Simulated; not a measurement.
# CrClO: the spin model worked by hand

Task: from a short table of exchange couplings for CrClO, derive the molecular field and what follows from it.

Method: PBE with U = 3.5 eV on Cr d; plane-wave spin-polarised DFT, collinear, PAW, exchange couplings from one run's states; PAW set soft_1.

### 1. Set-up

Symmetry: Pmmn, No. 59, orthorhombic system. Conventional cell: a = 3.190 Å, b = 3.867 Å, c = 7.952 Å, α = 90.00°, β = 90.00°, γ = 90.00°. Nearest to Cr lie 4 O at 1.98 to 2.03 Å and 2 Cl at 2.32 Å. Nearest to Cl lie 2 Cr at 2.32 Å. Nearest to O lie 4 Cr at 1.98 to 2.03 Å. Farther neighbours and most contacts between anions are not listed.

### 2. The couplings

input.yaml

```yaml
crystal:
  lattice:
    - [3.19007562, 0.0, 0.0]
    - [0.0, 3.86656054, 0.0]
    - [0.0, 0.0, 7.95246044]
  atoms:
    - { symbol: Cr, position: [0.0, 0.0, 0.10604032], spin: 2.5 }
    - { symbol: Cr, position: [0.5, 0.5, 0.89395968], spin: 2.5 }
    - { symbol: Cl, position: [0.0, 0.5, 0.68142194] }
    - { symbol: Cl, position: [0.5, 0.0, 0.31857806] }
    - { symbol: O, position: [0.5, 0.0, 0.9478179] }
    - { symbol: O, position: [0.0, 0.5, 0.0521821] }
magnetization:
  spin_polarized: true
kpoints:
  mp_grid: { grid: [8, 6, 4] }
  band_path:
    path:
      - [0.0, 0.0, 0.0]
      - [0.5, 0.0, 0.0]
      - [0.5, 0.5, 0.0]
      - [0.0, 0.5, 0.0]
      - [0.0, 0.0, 0.0]
      - [0.0, 0.0, 0.5]
      - [0.5, 0.0, 0.5]
    npoints: 11
hamiltonian:
  xc: pbe
  hubbard:
    sites: [{ species: Cr, l: d, u_eff: 3.5, starting_ns: occupation_matrices }]
    projectors: ortho-atomic
  pseudopotentials: { kind: paw, paw: { folder: soft_1 } }
scf:
  occupations: { method: fermi_dirac, width: 0.05 }
  lower_state_search: "off"
output:
  write_bands: true
  eigenstates:
    nscf_kmesh: { grid: [10, 10, 4] }
    top_band: c54
    exchange_couplings: { magnetic: [{ species: Cr }] }
checkpoint:
  read: ground.run
```

Command:

```sh
$ dft run input.yaml --threads 4 --pin off --max-ram 15360MiB --backend cpu --events-out ev --progress --plain --runs-dir out
```

Numbers of over 12 decimals in the logs are rounded to 6 here.

Log:

```text
[...]
k-point 0 ↑: bands = [... 23 lower, 3.7976, 3.8053, 3.9840, 4.7666, 4.8621, 5.5461, 5.8222, 7.8904, ... 5 higher]
  k-point 1 ↑: bands = [... 23 lower, 3.7821, 3.8250, 4.0204, 4.7317, 4.8263, 5.4492, 5.9085, 7.8485, ... 5 higher]
  k-point 2 ↑: bands = [... 23 lower, 3.7520, 3.8257, 4.0601, 4.6932, 4.7937, 5.3787, 5.9681, 7.8142, ... 5 higher]
  k-point 59 ↓: bands = [... 23 lower, 4.0753, 9.6960, 9.6960, 10.0665, 10.0665, 10.4358, 10.4358, 10.4427, ... 5 higher]
Occupation matrices written to <dir>
[key lines of the parts left out:]
SCF converged after 12 iterations
Magnetization: 6.0000 μB (30.0000 up, 24.0000 down)
Free energy (F): -10049.908918 eV
Fermi energy:    6.785746 eV
```

Run time: 8.2 min. Hardware: 4 threads of Intel Xeon Platinum 8375C at 2.90GHz (Ice Lake), shared host; peak memory 2.2 GiB; 32 min of CPU time.

This run about the ferromagnetic state, at constrained moments, gave the couplings below. The convention is E = −Σ J_ij e_i·e_j over ordered pairs of unit vectors, so every pair counts twice and J > 0 favours parallel moments. The Cr atoms that carry the moments see the same couplings, so one of them stands for all; s is +1 for neighbours whose moment is parallel in this state and −1 for opposed ones.

```tsv
distance (Å)	neighbours z	s	J (meV)
3.02	4	+1	2.61
3.19	2	+1	1.54
3.87	2	+1	6.02
```

Shells beyond 3.87 Å are left out: from this cut on the running sum stays, over the next shells, within 2.5 % of the sum out to 11.6 Å, so closeness to the program's value is partly built in; the exercise shows the formula.

### 3. Mean-field temperature

In mean field each spin sees h = 2 J₀ m along its own direction, with J₀ = Σ z s J (the 2 comes from counting each pair twice). For classical unit spins m = coth x − 1/x with x = h/k_BT, which is x/3 for small x, so order sets in at k_BT = 2 J₀/3.

| distance (Å) | z × s × J | term (meV) | running J₀ (meV) | 2 J₀/3k_B (K) |
| --- | --- | --- | --- | --- |
| 3.02 | 4 × (+1) × (2.61) | 10.4 | 10.4 | 80.8 |
| 3.19 | 2 × (+1) × (1.54) | 3.08 | 13.5 | 105 |
| 3.87 | 2 × (+1) × (6.02) | 12.0 | 25.6 | 198 |

With k_B = 0.08617 meV/K: T = 2 × 25.56 / (3 × 0.08617) = 198 K. The program, summing all shells, gives 196 K.

### 4. Energies of other orders

The energy of a collinear order is −Σ z s J a spin, with the signs s of that order. Summed by program over every pair out to 11.6 Å, against the free energies of self-consistent runs at a smearing of 0.05 eV (meV a magnetic atom, above «ferro ++»; q in fractions of the reciprocal vectors of the smallest cell):

| typed order | from the couplings | self-consistent | largest moment (μB) |
| --- | --- | --- | --- |
| antiferro q=(1/2,0,0) +−+− | 17.1 | 12.7 | 2.46 |
| antiferro +− | 21.4 | 16.2 | 2.46 |
| antiferro q=(0,1/2,0) +−+− | 35.0 | 30.7 | 2.45 |

### 5. Outcome

| Item | Value |
| --- | --- |
| J₀ from the table | 25.6 meV |
| mean-field temperature by hand | 198 K |
| mean-field temperature of the program | 196 K |

**Reading.** The table gives J₀ = 25.6 meV and a mean-field temperature of 198 K, 0.72 % from the program's value. Summed by distance, the neighbours at 3.87 Å support the order most, with 12.0 meV. The couplings miss the energies of the other orders by up to 35 %; leaving out the last 1 Å of pairs moves the sums by up to 0.0109 meV. Couplings as large as those listed do not join the spins in all three directions, so the real order hangs on weaker ones, and an isotropic model of layers or chains alone would not order above 0 K. Fluctuations lower the estimate: 80.4 K by Tyablikov, against 196 K in mean field.

Caveats: This exercise is set only for crystals whose listed pairs give the program's mean-field value within 4 %, so that agreement is no test of the method. Temperatures are for classical spins of fixed length. The cell is a computed entry of a database, at its computed volume; whether it is the phase that this substance takes at low temperature was not checked, so the results belong to this structure alone. Left out of this account: 1 Monte Carlo run that failed a check (kept pairs that miss the full mean field or do not join the spins in all directions, a cold end out of equilibrium, or a doubtful anisotropy). The program's own search for lower states was off in the run that this rests on.

[Logs and program files are shortened in this print: banners, set-up blocks, solver, clock and traceback lines can be left out without a mark of their own.]

[Logs are printed without paths, hosts, clocks, repeated set-up lines and the standing remarks that a program may print on its own settings, such as how far it seeks lower states.]

[Hosts, paths, dates, database ids (printed as entryN), source tags and the programs' standing remarks are cut or masked in the printed files.]

[Where a cell is said to come from a database of computed structures, the database is the Materials Project.]
